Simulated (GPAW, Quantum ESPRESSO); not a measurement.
# Core-hole calculation of the Ti K edge in TiRu (Pm-3m)

Do two independent programs agree on the Ti K edge of TiRu (Pm-3m)? The same cell and functional are run with XSpectra and with GPAW.

Main program and level: Quantum ESPRESSO 7.5; core-hole supercells, plane-wave PAW LDA (first program; GPAW 26.7.0 follows as the second).

Report form: the programs' logs are mostly left out.

## (1) Set-up

The structure is cubic, space group Pm-3m (No. 221). Conventional cell: a = 3.067 Å, b = 3.067 Å, c = 3.067 Å, α = 90.00°, β = 90.00°, γ = 90.00°. Nearest to Ru lie 8 Ti at 2.66 Å. Nearest to Ti lie 8 Ru at 2.66 Å. Farther neighbours are not listed.

Structure file:

```cif
data_structure
_symmetry_space_group_name_H-M 'Pm-3m'
_symmetry_Int_Tables_number 221
_cell_length_a 3.0670
_cell_length_b 3.0670
_cell_length_c 3.0670
_cell_angle_alpha 90.000
_cell_angle_beta 90.000
_cell_angle_gamma 90.000
_cell_volume 28.85
loop_
_atom_site_label
_atom_site_type_symbol
_atom_site_symmetry_multiplicity
_atom_site_Wyckoff_symbol
_atom_site_fract_x
_atom_site_fract_y
_atom_site_fract_z
_atom_site_occupancy
Ru1 Ru 1 a 0.00000 0.00000 0.00000 1
Ti1 Ti 1 b 0.50000 0.50000 0.50000 1
```

## (2) The field without a hole (Quantum ESPRESSO)

The ground state comes first: it tells whether the system has a gap, which decides how the excited electron is treated.

Contents of scf.in:

```
&control
   calculation='scf', prefix='x', pseudo_dir='../pp', outdir='tmp', tprnfor=.true.
/
&system
   ibrav=0, nat=2, ntyp=2, nbnd=14
   ecutwfc=52, ecutrho=400
   occupations='smearing', smearing='mv', degauss=0.015
/
&electrons
   conv_thr=2.0e-08, electron_maxstep=120
   mixing_beta=0.5
/
ATOMIC_SPECIES
Ru 1.0 Ru.lda-spn-kjpaw.UPF
Ti3 1.0 Ti.lda-nx-kjpaw.UPF
CELL_PARAMETERS angstrom
  3.06700000 0.00000000 0.00000000
  0.00000000 3.06700000 0.00000000
  0.00000000 0.00000000 3.06700000
ATOMIC_POSITIONS crystal
Ru   0.00000000 0.00000000 0.00000000
Ti3  0.50000000 0.50000000 0.50000000
K_POINTS automatic
9 9 9 0 0 0
```

Contents of Ru.lda-spn-kjpaw.ld1.in:

```
&input
   title='Ru', zed=44., rel=1, iswitch=3, dft='PZ',
   config='[Kr] 5s2 5p0 4d6'
/
&inputp
   file_pseudopw='Ru.lda-spn-kjpaw.UPF', author='',
   lpaw=.true.,
   pseudotype=3,
   lloc=-1,
   rcloc=1.3,
   which_augfun='PSQ',
   rmatch_augfun_nc=.true.,
   nlcc=.true.,
   new_core_ps=.true.,
   rcore=1.0,
   tm=.true.,
   lgipaw_reconstruction=.true., use_paw_as_gipaw=.true.
/
6
4S  1  0  2.00  0.00  1.00  1.30  0.0
5S  2  0  2.00  0.00  1.00  1.30  0.0
4P  2  1  6.00  0.00  0.90  1.40  0.0
5P  2  1  0.00 -2.50  0.90  1.40  0.0
4D  3  2  6.00  0.00  1.10  1.70  0.0
4D  3  2  0.00  0.50  1.10  1.70  0.0
```

Contents of Ti.lda-nx-kjpaw.ld1.in:

```
&input
   title='Ti', zed=22., rel=1, iswitch=3, dft='PZ',
   config='[Ar] 4s2 4p0 3d2'
/
&inputp
   file_pseudopw='Ti.lda-nx-kjpaw.UPF', author='',
   lpaw=.true.,
   pseudotype=3,
   lloc=-1,
   rcloc=2.55,
   which_augfun='PSQ',
   rmatch_augfun_nc=.true.,
   nlcc=.true.,
   new_core_ps=.true.,
   rcore=1.3,
   tm=.true.,
   lgipaw_reconstruction=.true., use_paw_as_gipaw=.true.
/
6
4S  1  0  2.00  0.00  2.00  2.75  0.0
4S  1  0  0.00  3.00  2.00  2.75  0.0
4P  2  1  0.00  0.00  2.00  2.75  0.0
4P  2  1  0.00  3.00  2.00  2.75  0.0
3D  3  2  2.00  0.00  1.20  2.30  0.0
3D  3  2  0.00  0.30  1.20  2.30  0.0
```

Started as:

```
$ OMP_NUM_THREADS=1 mpirun --oversubscribe --bind-to none -np 4 pw.x -nk 4 -in scf.in > scf.out
```

Run time: 5 s. Hardware: 4 MPI ranks of Arm Neoverse V1, shared host; peak memory 0.08 GiB; 20 s of CPU time.

Absorbing atoms carry a label of their own (element plus a letter or digit), as the spectrum program needs them as separate species.

The mesh shows no gap, so the system is treated as a metal and the core electron is put at the Fermi level (neutral cell).

## (3) Spectrum without a core hole, Ti atom 2 (Quantum ESPRESSO)

This cheap baseline ignores the attraction of the hole: it shows the absorber's empty states as they are in the ground state.

The absorber has 8 Ru at 2.66 Å and 6 Ti at 3.07 Å (cube and octahedron, as in bcc, site symmetry m-3m).

Contents of xspectra.in:

```
&input_xspectra
   calculation='xanes_dipole', edge='K'
   prefix='x', outdir='tmp', xiabs=2, xe0=15.8534
   xonly_plot=.false., x_save_file='xanes.sav'
   xniter=3000, xcheck_conv=20, xerror=0.005
   xcoordcrys=.false., xepsilon(1)=1, xepsilon(2)=0, xepsilon(3)=0
/
&plot
   xnepoint=352, xemin=-10, xemax=45, terminator=.true., cut_occ_states=.true.
   xgamma=0.47
/
&pseudos
   filecore='../Ti.wfc'
/
&cut_occ
   cut_desmooth=0.1, cut_stepl=0.05, cut_stepu=0.05, cut_ierror=1e-5
/
8 8 8 0 0 0
```

Started as:

```
$ OMP_NUM_THREADS=1 mpirun --oversubscribe --bind-to none -np 4 xspectra.x -nk 4 -in xspectra.in > xspectra.out
```

It took 18 s on 4 MPI ranks; peak memory 0.08 GiB.

The Ti K spectrum, Ti atom 2, no core hole (energy from the energy zero of the input (xe0, at the border of filled and empty states); intensity scaled to a mean of 1 over the first 20 eV; the points at xe0, where the cut of filled states can leave a spike, are interpolated):

```csv
E (eV),intensity
-2.0,0.04
-1.5,0.05
-1.0,0.07
-0.5,0.11
0.0,0.21
0.5,0.30
1.0,0.36
1.5,0.48
2.0,0.51
2.5,0.41
3.0,0.35
3.5,0.35
4.0,0.42
4.5,0.55
5.0,0.62
5.5,0.61
6.0,0.65
6.5,0.64
7.0,0.70
7.5,0.69
8.0,0.52
8.5,0.49
9.0,0.57
9.5,0.71
10.0,0.72
10.5,0.87
11.0,1.22
11.5,1.26
12.0,1.19
12.5,1.49
13.0,1.64
13.5,1.46
14.0,1.59
14.5,1.64
15.0,1.47
15.5,1.45
16.0,1.41
16.5,1.13
17.0,1.34
17.5,1.74
18.0,1.96
18.5,2.14
19.0,1.72
19.5,1.78
20.0,1.54
20.5,1.23
21.0,1.01
21.5,1.05
22.0,1.01
22.5,0.89
23.0,0.98
23.5,0.89
24.0,0.86
24.5,1.18
25.0,1.40
25.5,1.25
26.0,1.23
26.5,1.14
27.0,1.08
27.5,1.24
28.0,1.31
28.5,1.10
29.0,1.04
29.5,0.99
30.0,0.84
30.5,0.80
31.0,0.95
31.5,1.17
32.0,1.09
```

Main maxima below 30 eV (height): 1.8 eV (0.51), 7.2 eV (0.71), 12.9 eV (1.67), 14.3 eV (1.70), 15.7 eV (1.51), 18.4 eV (2.17), 19.6 eV (1.79) and 24.9 eV (1.41). A K edge sees empty p states. The weak features of the first eV are p character mixed into the empty d bands; the main 4p edge lies above them.

## (4) Another broadening

The final state's lifetime shortens with energy, so measured features broaden above the edge; the saved Lanczos coefficients are redrawn with a width that grows.

Contents of xspectra_plot.in:

```
&input_xspectra
   calculation='xanes_dipole', edge='K'
   prefix='x', outdir='tmp', xiabs=2, xe0=15.8534
   xonly_plot=.true., x_save_file='xanes.sav'
   xniter=3000, xcheck_conv=20, xerror=0.005
   xcoordcrys=.false., xepsilon(1)=1, xepsilon(2)=0, xepsilon(3)=0
/
&plot
   xnepoint=352, xemin=-10, xemax=45, terminator=.true., cut_occ_states=.true.
   gamma_mode='variable', gamma_energy(1)=4, gamma_energy(2)=25, gamma_value(1)=0.47, gamma_value(2)=4
/
&pseudos
   filecore='../Ti.wfc'
/
&cut_occ
   cut_desmooth=0.1, cut_stepl=0.05, cut_stepu=0.05, cut_ierror=1e-5
/
8 8 8 0 0 0
```

Started as:

```
$ OMP_NUM_THREADS=1 xspectra.x -in xspectra_plot.in > xspectra_plot.out
```

It took 3.9 s on 1 MPI rank; peak memory 0.06 GiB.

With a Lorentzian half width 0.47 eV up to 4 eV, rising linearly to 4 eV at 25 eV, the maxima are 1.8 eV (0.58), 7.1 eV (0.74) and 17.7 eV (1.52).

## (5) Reference energy of the supercell (Quantum ESPRESSO)

The photon energy needs a difference of total energies, so the cell and mesh of the coming hole run are first run without a hole.

Contents of scf.in:

```
&control
   calculation='scf', prefix='x', pseudo_dir='../pp', outdir='tmp', tprnfor=.true.
/
&system
   ibrav=0, nat=16, ntyp=2, nbnd=99
   ecutwfc=52, ecutrho=400
   occupations='smearing', smearing='mv', degauss=0.015
/
&electrons
   conv_thr=1.6e-07, electron_maxstep=120
   mixing_beta=0.5
/
ATOMIC_SPECIES
Ru 1.0 Ru.lda-spn-kjpaw.UPF
Ti 1.0 Ti.lda-nx-kjpaw.UPF
CELL_PARAMETERS angstrom
  6.13400000 0.00000000 0.00000000
  0.00000000 6.13400000 0.00000000
  0.00000000 0.00000000 6.13400000
ATOMIC_POSITIONS crystal
Ru   0.00000000 0.00000000 0.00000000
Ru   0.00000000 0.00000000 0.50000000
Ru   0.00000000 0.50000000 0.00000000
Ru   0.50000000 0.00000000 0.00000000
Ru   0.00000000 0.50000000 0.50000000
Ru   0.50000000 0.00000000 0.50000000
Ru   0.50000000 0.50000000 0.00000000
Ru   0.50000000 0.50000000 0.50000000
Ti   0.25000000 0.25000000 0.25000000
Ti   0.25000000 0.25000000 0.75000000
Ti   0.25000000 0.75000000 0.25000000
Ti   0.75000000 0.25000000 0.25000000
Ti   0.25000000 0.75000000 0.75000000
Ti   0.75000000 0.25000000 0.75000000
Ti   0.75000000 0.75000000 0.25000000
Ti   0.75000000 0.75000000 0.75000000
K_POINTS automatic
4 4 4 0 0 0
```

Started as:

```
$ OMP_NUM_THREADS=1 mpirun --oversubscribe --bind-to none -np 4 pw.x -nk 4 -in scf.in > scf.out
```

It took 2.9 min on 4 MPI ranks; peak memory 0.42 GiB; 12 min of CPU time.

Reference energy: -1170899.487 eV with the cores included.

## (6) The atom with a core hole (Quantum ESPRESSO)

The final state has one core electron fewer, so a PAW data set is made for an atom with that hole.

Contents of Ti.lda-nx-kjpaw-1sch.ld1.in:

```
&input
   title='Ti', zed=22., rel=1, iswitch=3, dft='PZ',
   config='1s1 2s2 2p6 3s2 3p6 4s2 4p0 3d3'
/
&inputp
   file_pseudopw='Ti.lda-nx-kjpaw-1sch.UPF', author='',
   lpaw=.true.,
   pseudotype=3,
   lloc=-1,
   rcloc=2.55,
   which_augfun='PSQ',
   rmatch_augfun_nc=.true.,
   nlcc=.true.,
   new_core_ps=.true.,
   rcore=1.3,
   tm=.true.,
   zval=5,
   lgipaw_reconstruction=.true., use_paw_as_gipaw=.true.
/
6
4S  1  0  2.00  0.00  2.00  2.75  0.0
4S  1  0  0.00  3.00  2.00  2.75  0.0
4P  2  1  0.00  0.00  2.00  2.75  0.0
4P  2  1  0.00  3.00  2.00  2.75  0.0
3D  3  2  3.00  0.00  1.20  2.30  0.0
3D  3  2  0.00  0.30  1.20  2.30  0.0
```

Started as:

```
$ ld1.x < Ti.lda-nx-kjpaw-1sch.ld1.in > Ti.lda-nx-kjpaw-1sch.ld1.out
```

Elapsed: 0.79 s, on 1 MPI rank; peak memory 0.12 GiB.

Removing the core electron and adding it to the valence shell costs the free atom 4972.0 eV.

## (7) Supercell with XCH, Ti atom 2 (Quantum ESPRESSO)

The holes are 6.1 Å apart. The excited electron is kept in the cell, where it fills the lowest empty states and screens the hole.

scf.in, as its differences from that of step 5:

```diff
@@ -4,3 +4,3 @@
 &system
-   ibrav=0, nat=16, ntyp=2, nbnd=99
+   ibrav=0, nat=16, ntyp=3, nbnd=100
    ecutwfc=52, ecutrho=400
@@ -14,2 +14,3 @@
 Ru 1.0 Ru.lda-spn-kjpaw.UPF
+Ti0 1.0 Ti.lda-nx-kjpaw-1sch.UPF
 Ti 1.0 Ti.lda-nx-kjpaw.UPF
@@ -28,3 +29,3 @@
 Ru   0.50000000 0.50000000 0.50000000
-Ti   0.25000000 0.25000000 0.25000000
+Ti0  0.25000000 0.25000000 0.25000000
 Ti   0.25000000 0.25000000 0.75000000
```

Started as:

```
$ OMP_NUM_THREADS=1 mpirun --oversubscribe --bind-to none -np 4 pw.x -nk 4 -in scf.in > scf.out
```

It took 3 min on 4 MPI ranks; peak memory 0.43 GiB; 12 min of CPU time.

Energy with the hole: -1165928.162 eV, cores included.

## (8) Spectrum with XCH, Ti atom 2 (Quantum ESPRESSO)

The Lanczos recursion gives the spectrum without computing empty bands; each polarisation needs a run of its own on the full k mesh. xe0 is set between filled and empty states, and states below it are cut, here at the Fermi level, which holds the excited electron. The file of filecore holds the core orbital, taken from the hole-free data set.

xspectra.in, as its differences from that of step 3:

```diff
@@ -2,3 +2,3 @@
    calculation='xanes_dipole', edge='K'
-   prefix='x', outdir='tmp', xiabs=2, xe0=15.8534
+   prefix='x', outdir='tmp', xiabs=2, xe0=16.1057
    xonly_plot=.false., x_save_file='xanes.sav'
@@ -17,2 +17,2 @@
 /
-8 8 8 0 0 0
+4 4 4 0 0 0
```

Started as:

```
$ OMP_NUM_THREADS=1 mpirun --oversubscribe --bind-to none -np 4 xspectra.x -nk 4 -in xspectra.in > xspectra.out
```

The job ended after 2.3 min (4 MPI ranks; peak memory 0.26 GiB).

The Ti K spectrum, Ti atom 2, excited-electron core hole (neutral cell) (energy from the energy zero of the input (xe0, at the border of filled and empty states); intensity scaled to a mean of 1 over the first 20 eV; the points at xe0, where the cut of filled states can leave a spike, are interpolated):

```csv
E (eV),intensity
-2.0,0.04
-1.5,0.05
-1.0,0.06
-0.5,0.10
0.0,0.19
0.5,0.27
1.0,0.38
1.5,0.43
2.0,0.41
2.5,0.37
3.0,0.32
3.5,0.37
4.0,0.48
4.5,0.57
5.0,0.59
5.5,0.63
6.0,0.61
6.5,0.68
7.0,0.69
7.5,0.55
8.0,0.47
8.5,0.55
9.0,0.67
9.5,0.75
10.0,0.87
10.5,1.18
11.0,1.33
11.5,1.19
12.0,1.39
12.5,1.70
13.0,1.52
13.5,1.50
14.0,1.75
14.5,1.48
15.0,1.35
15.5,1.44
16.0,1.15
16.5,1.26
17.0,1.64
17.5,1.97
18.0,2.06
18.5,1.65
19.0,1.59
19.5,1.53
20.0,1.18
20.5,0.98
21.0,0.93
21.5,1.04
22.0,0.88
22.5,0.95
23.0,0.91
23.5,0.81
24.0,1.03
24.5,1.41
25.0,1.28
25.5,1.15
26.0,1.19
26.5,1.10
27.0,1.15
27.5,1.37
28.0,1.13
28.5,1.03
29.0,0.98
29.5,0.83
30.0,0.84
30.5,0.93
31.0,1.14
31.5,1.22
32.0,1.18
```

Main maxima below 30 eV (height): 1.6 eV (0.43), 6.9 eV (0.69), 12.6 eV (1.72), 14.0 eV (1.76), 15.4 eV (1.44), 17.9 eV (2.08), 19.3 eV (1.65) and 24.6 eV (1.43). 

The total-energy difference is 4971.32 eV. One term is added: -22.68 eV, since the hole is spin-paired here and a spin-polarised one costs that much less in the free atom (computed apart). The photon energy is then 4948.64 eV. The tabulated edge of the element is 4966 eV. The functional leaves an error in such absolute values: in the free atom LDA prices this hole 13.2 eV below PBE (computed apart), and PBE is itself good to a few eV.

## (9) Another broadening

xspectra_plot.in, as its differences from that of step 4:

```diff
@@ -2,3 +2,3 @@
    calculation='xanes_dipole', edge='K'
-   prefix='x', outdir='tmp', xiabs=2, xe0=15.8534
+   prefix='x', outdir='tmp', xiabs=2, xe0=16.1057
    xonly_plot=.true., x_save_file='xanes.sav'
@@ -17,2 +17,2 @@
 /
-8 8 8 0 0 0
+4 4 4 0 0 0
```

Started as:

```
$ OMP_NUM_THREADS=1 xspectra.x -in xspectra_plot.in > xspectra_plot.out
```

Run time: 1.1 s. Hardware: 1 MPI rank; peak memory 0.05 GiB.

With a Lorentzian half width 0.47 eV up to 4 eV, rising linearly to 4 eV at 25 eV, the maxima are 1.6 eV (0.48), 6.8 eV (0.73) and 17.3 eV (1.48).

## (10) Quadrupole spectrum with XCH, Ti atom 2 (Quantum ESPRESSO)

Pre-edge features of transition metals can come from s→d transitions, which the dipole operator misses, so the quadrupole term is computed on the same field.

Changed against the first core-hole run: operator from dipole to quadrupole.

Contents of xspectra.in:

```
&input_xspectra
   calculation='xanes_quadrupole', edge='K'
   prefix='x', outdir='tmp', xiabs=2, xe0=16.1057
   xonly_plot=.false., x_save_file='xanes.sav'
   xniter=3000, xcheck_conv=20, xerror=0.005
   xcoordcrys=.false., xepsilon(1)=1, xepsilon(2)=0, xepsilon(3)=0
   xkvec(1)=0, xkvec(2)=1, xkvec(3)=0
/
&plot
   xnepoint=192, xemin=-8, xemax=22, terminator=.true., cut_occ_states=.true.
   xgamma=0.47
/
&pseudos
   filecore='../Ti.wfc'
/
&cut_occ
   cut_desmooth=0.1, cut_stepl=0.05, cut_stepu=0.05, cut_ierror=1e-5
/
4 4 4 0 0 0
```

Started as:

```
$ OMP_NUM_THREADS=1 mpirun --oversubscribe --bind-to none -np 4 xspectra.x -nk 4 -in xspectra.in > xspectra.out
```

Run time: 3 min. Hardware: 4 MPI ranks; peak memory 0.26 GiB; 12 min of CPU time.

Dipole and quadrupole parts on one scale (eps x, k y):

```csv
E (eV),dipole,quadrupole × 20
-3.0,0.03,0.01
-2.0,0.04,0.01
-1.0,0.06,0.03
0.0,0.19,0.16
1.0,0.38,0.21
2.0,0.41,0.13
3.0,0.32,0.08
4.0,0.48,0.04
5.0,0.59,0.03
6.0,0.61,0.03
7.0,0.69,0.02
8.0,0.47,0.02
9.0,0.67,0.03
10.0,0.87,0.04
11.0,1.33,0.03
12.0,1.39,0.03
13.0,1.52,0.02
14.0,1.75,0.03
15.0,1.35,0.02
16.0,1.15,0.02
17.0,1.64,0.02
18.0,2.06,0.01
19.0,1.59,0.01
20.0,1.18,0.02
21.0,0.93,0.01
22.0,0.88,0.02
```

## (11) The field without a hole (GPAW)

The second program starts from its own ground state, on the same cell and functional.

Contents of scf.py:

```python
import numpy as np
from ase import Atoms
from ase.parallel import parprint, paropen
from gpaw import GPAW, PW, FermiDirac, Mixer, MixerDif, setup_paths
from gpaw.test import gen
setup_paths.insert(0, '.')
gen('Ti', name='nch1s', xcname='LDA', corehole=(1, 0, 0), write_xml=True)
from gpaw.mpi import world
world.barrier()

atoms = Atoms('RuTi',
    cell=[[3.067, 0, 0],
     [0, 3.067, 0],
     [0, 0, 3.067]],
    scaled_positions=[[0, 0, 0],
     [0.5, 0.5, 0.5]],
    pbc=True)
atoms.calc = calc = GPAW(legacy_gpaw=True, mode=PW(500), xc='LDA', setups={1: 'nch1s'},
    kpts={'size': (8, 8, 8), 'gamma': True}, occupations=FermiDirac(0.05),
    charge=0, mixer=Mixer(0.1, 5, 50), maxiter=150,
    convergence={'density': 0.0001}, txt='scf.txt')
energy = atoms.get_potential_energy() + calc.get_reference_energy()
ef = calc.get_fermi_level()
out = dict(energy=energy, fermi=ef, forces=atoms.get_forces().tolist())
parprint(f'all-electron energy {energy:.4f} eV, Fermi level {ef:.4f} eV')
ev = np.array([[calc.get_eigenvalues(k, s) for k in range(len(calc.get_ibz_k_points()))] for s in range(calc.get_number_of_spins())])
out['homo'], out['lumo'], out['counts'] = ev[ev < ef].max(), ev[ev > ef].min(), sorted(set((ev < ef).sum((0, 2)).tolist()))
out['filled'] = (ev[:, 0] < ef).sum(1).tolist()
import json
with paropen('out.json', 'w') as f:
    json.dump(out, f)
```

Started as:

```
$ OMP_NUM_THREADS=1 mpirun -n 4 gpaw python scf.py
```

The mesh shows no gap, so the system is treated as a metal and the core electron is put at the Fermi level (neutral cell).

(Part 1 of 2 ends here.)

[Logs are printed without paths, hosts, clocks, repeated set-up lines and the standing remarks that a program may print on its own settings, such as how far it seeks lower states.]

[Hosts, paths, dates, database ids (printed as entryN), source tags and the programs' standing remarks are cut or masked in the printed files.]

[Lists of maxima count a maximum above −3 eV only where it reaches 4 % of the highest in the window and stands out from its surroundings by 2 % of it (1.5 % where it reaches 55 %); shoulders and weaker maxima are passed over, and of the rest the first, up to two pre-edge ones and the few strongest are named.]
